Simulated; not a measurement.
# Formation energy and levels of the substitutional impurity Pt_B in BP (F-43m), part 2 of 2

Aim: at which Fermi levels does Pt_B in BP (F-43m) change its charge? The model is a cell of 54 host atoms with 1 B taken out and 1 Pt put in.

Place-levels on r2SCAN runs: charge-transition levels and formation energies with image-charge correction and potential alignment at the atomic sites; PAW set soft_1.

So far. Step 3 (Levels against the band edges, r2SCAN): Under r2SCAN the gap is 1.41 eV, (+1/0) 0.74, (0/−1) 1.39 eV.

**3. Levels against the band edges, r2SCAN (continued)**

Limit set by the element alone; other compounds of these elements are not counted. Chemical potentials from the elements' reference states: B 0.00 eV, P -0.97 eV, Pt 0.00 eV. Formation energy by charge state (B-rich; gap 1.41 eV):

```csv
charge,at valence top (eV),at conduction bottom (eV),correction included (eV)
+1,2.81,4.22,0.64
0,3.56,3.56,0.00
−1,4.94,3.54,-0.23
```

(Fermi level (eV), lowest formation energy (eV)): (0.00, 2.81), (0.13, 2.94), (0.26, 3.07), (0.38, 3.20), (0.51, 3.32), (0.64, 3.45), (0.77, 3.56), (0.90, 3.56), (1.02, 3.56), (1.15, 3.56), (1.28, 3.56), (1.41, 3.54)

Limit set by the element alone; other compounds of these elements are not counted. Chemical potentials from the elements' reference states: P 0.00 eV, B -0.97 eV, Pt 0.00 eV. Formation energies (P-rich), with the Fermi level at the valence top and at the conduction bottom (gap 1.41 eV):

```csv
charge,at valence top (eV),at conduction bottom (eV),correction included (eV)
+1,1.85,3.25,0.64
0,2.59,2.59,0.00
−1,3.98,2.57,-0.23
```

| Fermi level (eV) | lowest formation energy (eV) |
| --- | --- |
| 0.00 | 1.85 |
| 0.13 | 1.97 |
| 0.26 | 2.10 |
| 0.38 | 2.23 |
| 0.51 | 2.36 |
| 0.64 | 2.48 |
| 0.77 | 2.59 |
| 0.90 | 2.59 |
| 1.02 | 2.59 |
| 1.15 | 2.59 |
| 1.28 | 2.59 |
| 1.41 | 2.57 |

**4. Placing the levels, PBEsol**

PBEsol on the same structure is run to see how far the result rests on the functional, though not on the errors that semilocal functionals share.

File qm1.pbesol/input.yaml:

```yaml
crystal:
  checkpoint: "../qm1.relax.run"
  host: checkpoint
total_charge: -1
basis:
  ecutwfc: 420
  xc_grid: 2
hamiltonian:
  xc: pbesol
  pseudopotentials: { kind: paw, paw: { folder: soft_1 }, xc_functional: pbe }
kpoints:
  mp_grid: { grid: [2, 2, 2], shift: [0.5, 0.5, 0.5] }
scf:
  occupations: { method: fermi_dirac, width: 0.01 }
  max_iter: 80
output:
  forces: true
  eigenvalues: true
  charged_corrections:
    epsilon: 9.31
    static_epsilon: 9.42
    defect_position: [0.666667, 0.333333, 0.666667]
checkpoint:
  write: "../qm1.pbesol.run"
  compress: false
  write_wavefunctions: false
  write_every: 100000
```

The job ended after 28 s (4 threads of Arm Neoverse V2, shared host; peak memory 2.2 GiB; 1.8 min of CPU time).

File levels.pbesol.yaml:

```yaml
host:
  run: host.pbesol.run
states: [qm1.pbesol.run, q0_M1.pbesol.run, qp1.pbesol.run, qm1_M2.pbesol.run, qp1_M2.pbesol.run]
geometry_from:
  qm1.pbesol.run: qm1.relax.run
  q0_M1.pbesol.run: q0_M1.relax.run
  qp1.pbesol.run: qp1.relax.run
  qm1_M2.pbesol.run: qm1_M2.relax.run
  qp1_M2.pbesol.run: qp1_M2.relax.run
  host.pbesol.run: host.relax.run
chemical_potentials:
  B:
    energy: -152.669504
    dataset: <sha256 of the dataset>
  Pt:
    energy: -12385.388037
    dataset: "<sha256 of the dataset>"
```

Run with:

```console
$ dft place-levels levels.pbesol.yaml -- --threads 4 --pin off --max-ram 7536MiB
```

Numbers of over 12 decimals in the logs are rounded to 6 here.

The program printed:

```text
(+1/0) 0.604 eV above the valence edge, 0.523 eV under the conduction edge
(0/-1) 1.127 eV above the valence edge (+1.185 eV without the band-filling correction), 0.000 eV under the conduction edge
formation energy of charge +1: +2.447 eV with the Fermi level at the valence edge
formation energy of charge 0: +3.052 eV with the Fermi level at the valence edge
formation energy of charge -1: +4.179 eV with the Fermi level at the valence edge
  edges by pbesol, gap 1.127 eV; the host is sampled to repeats of 19.25 Å
[... the lines on each state left out ...]
```

Wall time 0.25 s (4 threads).

Under PBEsol the gap is 1.13 eV, (+1/0) 0.60, (0/−1) 1.13 (with band filling) eV; the stage before (r2SCAN) gave a gap of 1.41 eV and levels within 0.26 eV of these.

**5. Another choice**

In this try the input is made faulty on purpose, to show what that does.

A choice is tested by changing it alone.

levels.try0.yaml is levels.point.yaml with these lines changed:

```diff
-epsilon: 9.31
-static_epsilon: 9.42
+epsilon: 1.0001
+static_epsilon: 1.0001
```

Run with:

```console
$ dft place-levels levels.try0.yaml -- --threads 4 --pin off --max-ram 7536MiB
```

The program printed:

```text
(+1/0) 0.045 eV beneath the valence edge (-0.705 eV without the band-filling correction), in the valence band
[...]
formation energy of charge +1: +3.601 eV with the Fermi level at the valence edge
formation energy of charge 0: +3.556 eV with the Fermi level at the valence edge
formation energy of charge -1: +5.025 eV with the Fermi level at the valence edge
vertical -1 to 0: no energy, since no alignment is typed
vertical +1 to 0: no energy, since no alignment is typed
vertical -1 to 0: no energy, since no alignment is typed
vertical +1 to 0: no energy, since no alignment is typed
  edges by r2scan, gap 1.407 eV; the host is sampled to repeats of 19.25 Å
[... the lines on each state left out ...]
```

Wall time 0.46 s (4 threads of Arm Neoverse V2, shared host).

The change: no screening of the image charge.

Levels in eV above the valence top; the changed ones are not the defect's:

```csv
,gap (eV),(+1/0),(0/−1)
changed,1.41,-0.05,1.47
as set up,1.41,0.74,1.39
```

The largest shift is 0.79 eV, band-filling terms included.

**6. Side by side**

Levels between neighbouring charges, in eV above each run's own valence top:

```csv
,gap (eV),(+1/0),(0/−1),CPU time a state at this stage (restarts are quicker than cold starts)
"r2SCAN, 2×2×2 shifted mesh",1.41,0.74,1.39,2.5 min
"PBEsol on r2SCAN structures, 2×2×2 shifted mesh",1.13,0.60,1.13,3.3 min
```

**7. What came out**

```json
{"gap of the host": "1.41 eV (r2SCAN)", "level (plus 1/0)": "0.74 eV above the valence top", "level (0/minus 1)": "1.39 eV above the valence top", "lowest of the charges placed, just above the valence top (0.02 eV)": "+1", "lowest of the charges placed, just below the conduction bottom (0.02 eV)": "0", "lowest formation energy at mid-gap of the charges run, B-rich": "3.52 eV", "lowest formation energy at mid-gap of the charges run, P-rich": "2.55 eV"}
```

What this shows: Of the charges placed (−1, 0 and +1), the lowest changes at 0.74 eV (+1/0) above the valence top, in a gap of 1.41 eV. (0/−1) lies 0.02 eV from a band edge, less than the doubt on such levels. Charges above +1 were not placed, so these runs say nothing of levels that involve them. States placed: +1 at 0 μB and 2 μB; 0 at 1 μB; −1 at 0 μB and 2 μB. Other spin states or structures, where not listed, weren't placed. Pt is taken at its element; compounds, which aren't counted here, bound the chemical potentials and would shift these formation energies. The program doubts the alignment of potentials for at least one state, a sign that the cell is small. What this leaves open: r2SCAN makes the gap too small and tends to spread out bound carriers; spin–orbit coupling, which can matter with heavy atoms, is left out.

[Logs are printed without paths, hosts, clocks, repeated set-up lines and the standing remarks that a program may print on its own settings, such as how far it seeks lower states.]

[Hosts, paths, dates, database ids (printed as entryN), source tags and the programs' standing remarks are cut or masked in the printed files.]

[Where a table of states has a column of steps, it counts the stored structures, which are thinned; the runs took as many ionic steps or more.]

[A defect's name tells the site on which it was built; relaxed atoms can leave that site.]

[For some hosts the program warned that the k-mesh of the response run may be too coarse for force constants and the static dielectric constant; such warnings are not shown here.]
